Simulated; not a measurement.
# SrZrO3 (P4mm): converging the G0W0 gap

Wanted: a G0W0 gap for SrZrO3 (P4mm) that is converged in bands and cutoff, or an estimate of the limit.

Program: an electronic-structure code. Level of theory: G0W0 on LDA, plane waves, PAW; PAW set soft_1. Results are calculated unless marked as measured.

**1. Set-up**

Symmetry: P4mm, No. 99, tetragonal system. The conventional cell has a = 4.177 Å, b = 4.177 Å, c = 4.275 Å, α = 90.00°, β = 90.00°, γ = 90.00°. Nearest to Sr lie 12 O at 2.68 to 3.34 Å. Nearest to Zr lie 6 O at 2.03 to 2.25 Å. O has 2 Zr at 2.03 to 2.25 Å and 4 Sr at 2.97 Å nearest. Nearest to O lie 2 Zr at 2.10 Å and 4 Sr at 2.68 to 3.34 Å. Farther neighbours and most contacts between anions are not listed.

Coordinates:

```cif
data_structure
_symmetry_space_group_name_H-M 'P4mm'
_symmetry_Int_Tables_number 99
_cell_length_a 4.1769
_cell_length_b 4.1769
_cell_length_c 4.2750
_cell_angle_alpha 90.000
_cell_angle_beta 90.000
_cell_angle_gamma 90.000
_cell_volume 74.58
loop_
_atom_site_label
_atom_site_type_symbol
_atom_site_symmetry_multiplicity
_atom_site_Wyckoff_symbol
_atom_site_fract_x
_atom_site_fract_y
_atom_site_fract_z
_atom_site_occupancy
Sr1 Sr 1 b 0.50000 0.50000 0.55898 1
Zr1 Zr 1 a 0.00000 0.00000 0.00460 1
O1 O 1 a 0.00000 0.00000 0.47900 1
O2 O 2 c 0.50000 0.00000 0.95071 1
```

The cell and positions are those that the Materials Project relaxed with its own functionals (PBE, PBE+U or r2SCAN), kept fixed.

**2. 97 empty bands, screening to 69 eV**

G0W0 replaces the xc potential by the self-energy, built once from these orbitals. Only a window of levels is corrected, while the sums run over the empty bands that the input names. This step takes PAW set soft_1 files.

Input file input.yaml:

```yaml
crystal:
  lattice:
    - [4.176861, 0.0, 0.0]
    - [0.0, 4.176861, 0.0]
    - [0.0, 0.0, 4.274988]
  atoms:
    - { symbol: Sr, position: [0.5, 0.5, 0.558984] }
    - { symbol: Zr, position: [0.0, 0.0, 0.004599] }
    - { symbol: O, position: [0.0, 0.0, 0.479002] }
    - { symbol: O, position: [0.5, 0.0, 0.950708] }
    - { symbol: O, position: [0.0, 0.5, 0.950708] }
kpoints:
  mp_grid: { grid: [4, 4, 4] }
hamiltonian:
  xc: lda
  pseudopotentials: { kind: paw, paw: { folder: soft_1 }, xc_functional: pbe }
scf:
  occupations: { method: fixed }
gw:
  n_empty_bands: 97
  ecut_chi: 69
  qp_bands: [v2, c2]
  qp_kpoints: band_edges
  screening: { model: contour_deformation }
```

Started as:

```console
dft run input.yaml --threads 3 --pin off --max-ram 92160MiB --backend cuda --events-out ev --progress --plain --runs-dir out --devices 1 --max-vram 13GiB
```

Numbers of over 12 decimals in the logs are rounded to 6 here.

The log of the run:

```text
GPUs: using 1 of 1 available (devices: 1).
Engine: dft, x86_64-unknown-linux-gnu
Pseudopotentials: kind: paw
Pseudopotential: Sr, paw, valence charge 10, recommended cutoff 420 eV (normal), soft_1/Sr.paw
Pseudopotential: Zr, paw, valence charge 12, recommended cutoff 420 eV (normal), soft_1/Zr.paw
Pseudopotential: O, paw, valence charge 6, recommended cutoff 420 eV (normal), soft_1/O.paw
Functional definition: SPW92
  exchange = slater_x
  correlation = pw_c
device memory: the entry about to start is reckoned to put 0.7 GiB on a device that reports 34.5 GiB free (of which the cap on the GPU budget leaves the run 13.0 GiB)
GPU FFT provider: cuFFT
GPU libraries: cuBLAS 13.8.2, cuFFT 12.4.0, cuSOLVER 12.3.4
Crystal: 5 atoms, lattice volume = 74.582 Å³
Basis set: ecut = 420 eV, 1407 PW (Γ)
Bands: 25, of which v1, the nominal top of the filled ones, is band 20 counted from 1 (19 counted from 0)
Symmetry: 8 space group operations
Space group: P4mm (ITA 99), of the structure as read, at distance tolerance 4.2e-5 Å
k-points: 18 of 64 (time reversal used)
Non-local potential: Sr, projectors of the file, l = 0: 3, l = 1: 2, l = 2: 2
Non-local potential: Zr, projectors of the file, l = 0: 3, l = 1: 2, l = 2: 2, l = 3: 1
Non-local potential: O, projectors of the file, l = 0: 2, l = 1: 2, l = 2: 1
PAW form: soft (Blöchl's): semilocal exchange-correlation on the pseudo side does not see the compensation charge
PAW frozen core: Sr, regenerated for the run's functional, and the local potential with it (the file was generated under x = pbe(κ = 0.804, μ = 0.219515), c = pbe(β = 0.066725))
PAW frozen core: Zr, regenerated for the run's functional, and the local potential with it (the file was generated under x = pbe(κ = 0.804, μ = 0.219515), c = pbe(β = 0.066725))
PAW frozen core: O, regenerated for the run's functional, and the local potential with it (the file was generated under x = pbe(κ = 0.804, μ = 0.219515), c = pbe(β = 0.066725))
PAW one-centre angular grid: Sr, 110 points (default); XC on 64 Gauss nodes
PAW one-centre angular grid: Zr, 590 points (default); XC on 64 Gauss nodes
PAW one-centre angular grid: O, 110 points (default); XC on 64 Gauss nodes
Initial density: superposition of atomic densities (chi_scale 0.1, normalization cell, long waves kept (reshape's long-wave potential 0.00 eV rms))
Initial wavefunctions: pseudopotential atomic-orbital guess
GPU buffer pool allocated for 27000 grid points (all kernels)
GPU transforms: local potential and band sums: pruned to the plane-wave sphere, on 27×27×30
Functional: x = slater, c = lda
SCF iter   1: F=—  HF=-9197.164175 eV  |F-HF|=—  |Δ(HF+E_count)|=         —  Δρ=5.83e-2  dr2=1.92e0  ethr=3.10e-3  ⟨swp⟩=5.4  Hψ=2167  notcnv=0  defer=35
preconditioner: auto → Resta (q_TF=auto, 2.459 Å⁻¹)  ε∞=4.3  [insulator: Δε(μ)=2.618 eV  Ē_g=12.875 eV  n_scr=18 (ndim 8)  ℏωp=23.6 eV  f_vac=0.000  ε∞_Penn≈4.3]
SCF iter   2: F=—  HF=-9196.807404 eV  |F-HF|=—  |Δ(HF+E_count)|=   3.57e-1  Δρ=2.54e-2  dr2=5.51e-1  ethr=3.10e-3  ⟨swp⟩=2.9  Hψ=935  notcnv=0  defer=38
SCF iter   3: F=—  HF=-9196.723156 eV  |F-HF|=—  |Δ(HF+E_count)|=   8.42e-2  Δρ=1.41e-2  dr2=1.35e-1  ethr=1.38e-3  ⟨swp⟩=3.0  Hψ=745  notcnv=0  defer=47
SCF iter   4: F=—  HF=-9196.697438 eV  |F-HF|=—  |Δ(HF+E_count)|=   2.57e-2  Δρ=3.24e-3  dr2=5.93e-3  ethr=3.38e-4  ⟨swp⟩=2.8  Hψ=886  notcnv=0  defer=51
SCF iter   5: F=—  HF=-9196.699266 eV  |F-HF|=—  |Δ(HF+E_count)|=   1.83e-3  Δρ=3.58e-3  dr2=7.78e-3  ethr=1.48e-5  ⟨swp⟩=2.6  Hψ=826  notcnv=0  defer=52
SCF iter   6: F=—  HF=-9196.697706 eV  |F-HF|=—  |Δ(HF+E_count)|=   1.56e-3  Δρ=2.86e-4  dr2=5.64e-5  ethr=1.48e-5  ⟨swp⟩=2.2  Hψ=691  notcnv=0  defer=50
SCF iter   7: F=—  HF=-9196.697716 eV  |F-HF|=—  |Δ(HF+E_count)|=   9.71e-6  Δρ=5.29e-5  dr2=2.50e-6  ethr=1.41e-7  ⟨swp⟩=2.5  Hψ=875  notcnv=0  defer=47
SCF iter   8: F=-9196.697716 eV  HF=-9196.697716 eV  |F-HF|=3.91e-9  |Δ(HF+E_count)|=   2.21e-8  Δρ=8.82e-6  dr2=6.86e-8  ethr=2.50e-10  ⟨swp⟩=10.1  Hψ=2582  notcnv=0
SCF 1 converged in 8 iterations: F = -9196.697716 eV  dr2 = 6.86e-8
  greatest PAW one-centre occupation: 0.994 electrons in one spin orbital (limit 2), on the Zr atom at site 1 (counted from 0), in its partial waves of l = 0
device memory: the entry about to start is reckoned to put 0.8 GiB on a device that reports 34.2 GiB free (of which the cap on the GPU budget leaves the run 13.0 GiB)
NSCF: frozen V_eff on 18 k-points, pencils in batches of 32, up to order 100
the band table was solved once the SCF had ended and its energy, with any forces and stress, was formed, with the checks that follow a solve (2160 applications of the Hamiltonian). They found nothing against the state; the energy, forces and stress were not computed again (output.eigenvalues in the input reference)
device memory: the entry about to start is reckoned to put 2.4 GiB on a device that reports 34.3 GiB free (of which the cap on the GPU budget leaves the run 13.0 GiB)
NSCF: frozen V_eff on 18 k-points
G₀W₀ screening: q 1/18
[... further progress lines ...]
SCF converged after 8 iterations
Free energy (F): -9196.697716 eV
Harris-Foulkes:  -9196.697716 eV  (|F-HF|=3.91e-9)
Internal energy: -9196.697716 eV  (E = F + TS)
E sigma→0 (E₀):  -9196.697716 eV
Fermi energy:    7.982274 eV
--- Per-component energies (eV) ---
  E_band       = -208.038416
  E_kinetic    = 1049.314264
  E_local      = -2375.523436  (includes V_loc(G=0)·N_el)
  E_nonlocal   = 475.101919
  E_hartree    = 763.635867
  E_xc         = -539.511101
  E_vxc        = -611.109903  (∫ρ·V_xc dr)
  E_paw        = -5904.920637  (= ΣΔE_a)
  E_vpaw       = -273.097783  (= ΣTr[D̂ρ^β])
  E_aug_tail   = 0.002313  (compensation charges beyond the density's cutoff)
  E_ewald      = -2665.752204
  E_core_change = 0.955299  (= ΣΔE_core)
  E_smearing   = -0.000000  (= −TS)
  E_closure    = 0.000000  (closes the sum)
  Σ components = -9196.697716   (vs F -9196.697716, Δ=0.00e0)
--- Band table (eV; the first three rows and the last of 18) ---
  k-point 0: bands = [... 16 lower, 6.9719, 7.4424, 7.4424, 7.6166, 11.2023, 11.7886, 11.7886, 12.0404, ... 1 higher]
  k-point 1: bands = [... 16 lower, 6.5710, 6.5710, 7.5332, 7.5332, 11.3523, 12.6859, 12.6859, 13.1117, ... 1 higher]
  k-point 2: bands = [... 16 lower, 6.3121, 6.3304, 7.5597, 7.5597, 11.5248, 13.7024, 13.7024, 14.4292, ... 1 higher]
  k-point 17: bands = [... 16 lower, 4.8700, 7.8374, 7.9710, 7.9710, 14.0868, 14.0868, 14.2671, 14.2979, ... 1 higher]
--- G₀W₀: contour deformation, 6 samples at zero and on the imaginary axis and 2 off it, 64 q-points, 97 empty bands' worth ---
  eigenvalues of the whole cell's RPA ε∞ on this k-mesh (on a slab, of 1 + 4πα/V) = 4.4448, 4.4475, 4.4475; static W/v taken at q = 0 is 0.224891
  gw.qp_kpoints: band_edges: 15 of 18 stored k-points solved, in 1 pass; an edge of the gap read off the rows below is read off those points alone
    valence top: of the k-points left out ik 9 came nearest to being solved in a further pass, in band 20 (counted from 1, as in the quasiparticle table): it holds the edge there only if its correction is more favourable than any solved in that band by at least 0.489 eV; those differ by 0.086 eV
    conduction bottom: of the k-points left out ik 4 came nearest to being solved in a further pass, in band 21 (counted from 1, as in the quasiparticle table): it holds the edge there only if its correction is more favourable than any solved in that band by at least 1.132 eV; those differ by 0.246 eV
    ik  band        ε_KS         Σx   Σc(E_QP)       V_xc       Z   E_QP_lin       E_QP  E_QP is
     0    19      7.4424   -25.7053     4.6531   -20.8597  0.7540     7.2493     7.2498  root
     0    20      7.6166   -26.4778     4.8492   -21.4309  0.7541     7.4183     7.4188  root
     0    21     11.2023    -9.5170    -4.6310   -15.6753  0.8118    12.7558    12.7296  root
     0    22     11.7886   -10.3540    -4.4479   -16.3463  0.8057    13.3604    13.3329  root
     1    19      7.5332   -26.1569     4.7777   -21.1787  0.7540     7.3322     7.3327  root
     1    20      7.5332   -26.1569     4.7777   -21.1787  0.7540     7.3322     7.3327  root
     1    21     11.3523    -9.7105    -4.7071   -15.9690  0.8095    12.9317    12.9036  root
     1    22     12.6859   -11.2853    -4.6021   -17.5311  0.7927    14.3662    14.3296  root
     2    19      7.5597   -26.3342     4.8140   -21.3200  0.7546     7.3590     7.3595  root
     2    20      7.5597   -26.3342     4.8140   -21.3200  0.7546     7.3590     7.3595  root
     2    21     11.5248    -9.9807    -4.8048   -16.3674  0.8064    13.1370    13.1066  root
     2    22     13.7024   -12.4353    -4.9985   -19.2070  0.7734    15.5314    15.4756  root
     3    19      7.2939   -25.3704     4.5989   -20.5501  0.7533     7.0719     7.0726  root
     3    20      7.5623   -26.4418     4.8500   -21.3858  0.7541     7.3557     7.3563  root
     3    21     11.8036   -10.4479    -4.4600   -16.4629  0.8053    13.3867    13.3585  root
     3    22     12.2733   -10.4720    -4.4207   -16.4736  0.8023    13.8843    13.8542  root
     5    19      7.3627   -26.2136     4.8020   -21.1783  0.7553     7.1287     7.1294  root
     5    20      7.5206   -24.6333     4.6095   -19.7438  0.7478     7.2395     7.2406  root
     5    21     12.5336   -11.4430    -4.7491   -17.8567  0.7905    14.2375    14.1982  root
     5    22     13.7214   -10.7236    -5.0927   -17.5195  0.7859    15.4731    15.4246  root
     6    19      7.2375   -25.4073     4.6409   -20.5307  0.7525     7.0011     7.0018  root
     6    20      7.5013   -26.4557     4.8801   -21.3554  0.7537     7.2805     7.2811  root
     6    21     12.0316   -10.7456    -4.6296   -16.9733  0.8017    13.6611    13.6297  root
     6    22     13.0914   -10.9193    -4.3431   -16.8742  0.7931    14.7384    14.7032  root
[...]
16    19      7.4867   -24.5302     4.6119   -19.6250  0.7478     7.1922     7.1934  root
    16    20      7.8140   -25.3401     4.6724   -20.4654  0.7489     7.6112     7.6117  root
    16    21     13.7624   -11.6296    -4.7659   -18.1125  0.7818    15.5276    15.4794  root
    16    22     13.7624   -11.6296    -4.7659   -18.1125  0.7818    15.5276    15.4794  root
    17    19      7.9710   -25.3463     4.6499   -20.4852  0.7488     7.7592     7.7598  root
    17    20      7.9710   -25.3463     4.6499   -20.4852  0.7488     7.7592     7.7598  root
    17    21     14.0868    -8.1417    -4.3787   -14.0400  0.8135    15.6362    15.6064  root
    17    22     14.0868    -8.1417    -4.3787   -14.0400  0.8135    15.6362    15.6064  root
```

Wall time 18 s (1 × NVIDIA H100 80GB HBM3 (shared by 6 runs) with 3 threads of AMD EPYC 7R13 (Zen 3), shared host); peak memory 1.1 GiB; 22 s of CPU time.

In the SCF lines HF is the Harris–Foulkes energy and dr2 the Hartree energy of the density residual, in eV; the loop may stop once dr2 is under the threshold and the program's other checks hold. Hψ counts applications of the Hamiltonian.

This step gave:

| Property | Result |
| --- | --- |
| bands summed | 117 |
| RPA ε∞ on this mesh (eigenvalues) | 4.445, 4.447, 4.447 |
| plane waves in the screening matrix | 93 |
| q-points in the mesh | 64 |
| G0W0 gap on the mesh | 4.958 eV |
| k of the valence top | 0, -0.5, -0.5 |
| k of the conduction bottom | 0, 0, 0 |
| starting gap on the mesh | 3.220 eV |
| Z at the valence top | 0.7489 |
| Z at the conduction bottom | 0.8118 |
| least direct G0W0 gap on the computed points | 5.311 eV |

The gap on the mesh goes from 3.22 eV to 4.96 eV, a correction of +1.74 eV. Between the two edge states, bare exchange in place of the xc potential would open the gap by 11.02 eV, and correlation takes back 9.28 eV.

**3. 274 empty bands, screening to 138 eV**

Bands and screening cutoff are moved together, since each hides the error of the other.

Edit input.yaml of step 2 so:

```diff
@@ -19,4 +19,4 @@
 gw:
-  n_empty_bands: 97
-  ecut_chi: 69
+  n_empty_bands: 274
+  ecut_chi: 138
   qp_bands: [v2, c2]
```

The log of the run:

```text
GPUs: using 1 of 1 available (devices: 1).
[...]
GPU FFT provider: cuFFT
GPU libraries: cuBLAS 13.8.2, cuFFT 12.4.0, cuSOLVER 12.3.4
Crystal: 5 atoms, lattice volume = 74.582 Å³
Basis set: ecut = 420 eV, 1407 PW (Γ)
Bands: 25, of which v1, the nominal top of the filled ones, is band 20 counted from 1 (19 counted from 0)
Symmetry: 8 space group operations
[...]
k-points: 18 of 64 (time reversal used)
[...]
GPU buffer pool allocated for 27000 grid points (all kernels)
[...]
SCF iter   1: F=—  HF=-9197.164175 eV  |F-HF|=—  |Δ(HF+E_count)|=         —  Δρ=5.83e-2  dr2=1.92e0  ethr=3.10e-3  ⟨swp⟩=5.4  Hψ=2167  notcnv=0  defer=35
[...]
SCF iter   8: F=-9196.697716 eV  HF=-9196.697716 eV  |F-HF|=3.91e-9  |Δ(HF+E_count)|=   2.21e-8  Δρ=8.82e-6  dr2=6.86e-8  ethr=2.50e-10  ⟨swp⟩=10.1  Hψ=2582  notcnv=0
SCF 1 converged in 8 iterations: F = -9196.697716 eV  dr2 = 6.86e-8
[...]
NSCF: frozen V_eff on 18 k-points, pencils in batches of 32, up to order 100
[...]
NSCF: frozen V_eff on 18 k-points
G₀W₀ screening: q 1/18
[... further progress lines ...]
SCF converged after 8 iterations
Free energy (F): -9196.697716 eV
[...]
Internal energy: -9196.697716 eV  (E = F + TS)
E sigma→0 (E₀):  -9196.697716 eV
Fermi energy:    7.982274 eV
[...]
--- Band table (eV; the first three rows and the last of 18) ---
  k-point 0: bands = [... 16 lower, 6.9719, 7.4424, 7.4424, 7.6166, 11.2023, 11.7886, 11.7886, 12.0404, ... 1 higher]
  k-point 1: bands = [... 16 lower, 6.5710, 6.5710, 7.5332, 7.5332, 11.3523, 12.6859, 12.6859, 13.1117, ... 1 higher]
  k-point 2: bands = [... 16 lower, 6.3121, 6.3304, 7.5597, 7.5597, 11.5248, 13.7024, 13.7024, 14.4292, ... 1 higher]
  k-point 17: bands = [... 16 lower, 4.8700, 7.8374, 7.9710, 7.9710, 14.0868, 14.0868, 14.2671, 14.2979, ... 1 higher]
[...]
bands read: the sum over 294 bands ends inside a degenerate multiplet in 1 slot, whose members it reads at an even weight; the widest, k=15: bands 294 to 295 (counted from 1) at 1/2 each
[...]
0    19      7.4424   -25.7053     4.3127   -20.8597  0.7481     6.9055     6.9095  root
     0    20      7.6166   -26.4778     4.4961   -21.4309  0.7487     7.0615     7.0657  root
     0    21     11.2023    -9.5170    -4.9126   -15.6753  0.8089    12.4650    12.4480  root
     0    22     11.7886   -10.3540    -4.7413   -16.3463  0.8022    13.0569    13.0395  root
     1    19      7.5332   -26.1569     4.4323   -21.1787  0.7480     6.9833     6.9874  root
     1    20      7.5332   -26.1569     4.4323   -21.1787  0.7480     6.9833     6.9874  root
     1    21     11.3523    -9.7105    -4.9950   -15.9690  0.8065    12.6338    12.6158  root
     1    22     12.6859   -11.2853    -4.9221   -17.5311  0.7883    14.0324    14.0095  root
[...]
17    19      7.9710   -25.3463     4.3433   -20.4852  0.7412     7.4495     7.4532  root
    17    20      7.9710   -25.3463     4.3433   -20.4852  0.7412     7.4495     7.4532  root
    17    21     14.0868    -8.1417    -4.6278   -14.0400  0.8105    15.3774    15.3573  root
    17    22     14.0868    -8.1417    -4.6278   -14.0400  0.8105    15.3774    15.3573  root
```

Elapsed: 29 s, on 1 × NVIDIA H100 80GB HBM3 (shared by 6 runs) with 3 threads; peak memory 1.4 GiB.

This step gave:

- bands summed: 294
- RPA ε∞ on this mesh (eigenvalues): 4.396, 4.405, 4.405
- plane waves in the screening matrix: 257
- q-points in the mesh: 64
- G0W0 gap on the mesh: 4.984 eV
- k of the valence top: 0, -0.5, -0.5
- k of the conduction bottom: 0, 0, 0
- starting gap on the mesh: 3.220 eV
- Z at the valence top: 0.7413
- Z at the conduction bottom: 0.8089
- least direct G0W0 gap on the computed points: 5.382 eV

Against the run with 4×4×4 mesh, 97 empty bands, screening to 69 eV, PAW set soft_1 files, the gap moves by +0.03 eV.

**4. 590 empty bands, screening to 230 eV**

Edit input.yaml of step 3 so:

```diff
@@ -19,4 +19,4 @@
 gw:
-  n_empty_bands: 274
-  ecut_chi: 138
+  n_empty_bands: 590
+  ecut_chi: 230.0
   qp_bands: [v2, c2]
```

The log of the run:

```text
GPUs: using 1 of 1 available (devices: 1).
[...]
GPU FFT provider: cuFFT
GPU libraries: cuBLAS 13.8.2, cuFFT 12.4.0, cuSOLVER 12.3.4
Crystal: 5 atoms, lattice volume = 74.582 Å³
Basis set: ecut = 420 eV, 1407 PW (Γ)
Bands: 25, of which v1, the nominal top of the filled ones, is band 20 counted from 1 (19 counted from 0)
Symmetry: 8 space group operations
[...]
k-points: 18 of 64 (time reversal used)
[...]
1    22     12.6859   -11.2853    -5.0734   -17.5311  0.7868    13.8758    13.8582  root
[...]
17    19      7.9710   -25.3463     4.1365   -20.4852  0.7371     7.2389     7.2465  root
    17    20      7.9710   -25.3463     4.1365   -20.4852  0.7371     7.2389     7.2465  root
    17    21     14.0868    -8.1417    -4.7535   -14.0400  0.8094    15.2476    15.2316  root
    17    22     14.0868    -8.1417    -4.7535   -14.0400  0.8094    15.2476    15.2316  root
[key lines of the parts left out:]
SCF converged after 8 iterations
Free energy (F): -9196.697716 eV
Fermi energy:    7.982274 eV
```

Wall time 57 s (1 × NVIDIA H100 80GB HBM3 (shared by 6 runs) with 3 threads); peak memory 2.5 GiB.

Numbers from this step:

```yaml
bands_summed: 610
rpa_eps_infinity_on_this_mesh_eigenvalues: 4.379, 4.391, 4.391
plane_waves_in_the_screening_matrix: 603
g0w0_gap_on_the_mesh: 5.071 eV
k_of_the_valence_top: 0, -0.5, -0.5
k_of_the_conduction_bottom: 0, 0, 0
starting_gap_on_the_mesh: 3.220 eV
least_direct_g0w0_gap_on_the_computed_points: 5.494 eV
```

Against the run with 4×4×4 mesh, 274 empty bands, screening to 138 eV, PAW set soft_1 files, the gap moves by +0.09 eV.

[end of part 1 of 2]

[Paths, hosts, dates, memory and timing lines, banners, echoed tables and standing remarks are left out of the program output.]

[Logs are printed without paths, hosts, clocks, repeated set-up lines and the standing remarks that a program may print on its own settings, such as how far it seeks lower states.]

[Runs of the session that timed out or met a known fault of the program may be left out.]

[Cells called generated may have been cut or substituted from an entry of the Crystallography Open Database or the Materials Project.]

[Hosts, paths, dates, database ids (printed as entryN), source tags and the programs' standing remarks are cut or masked in the printed files.]
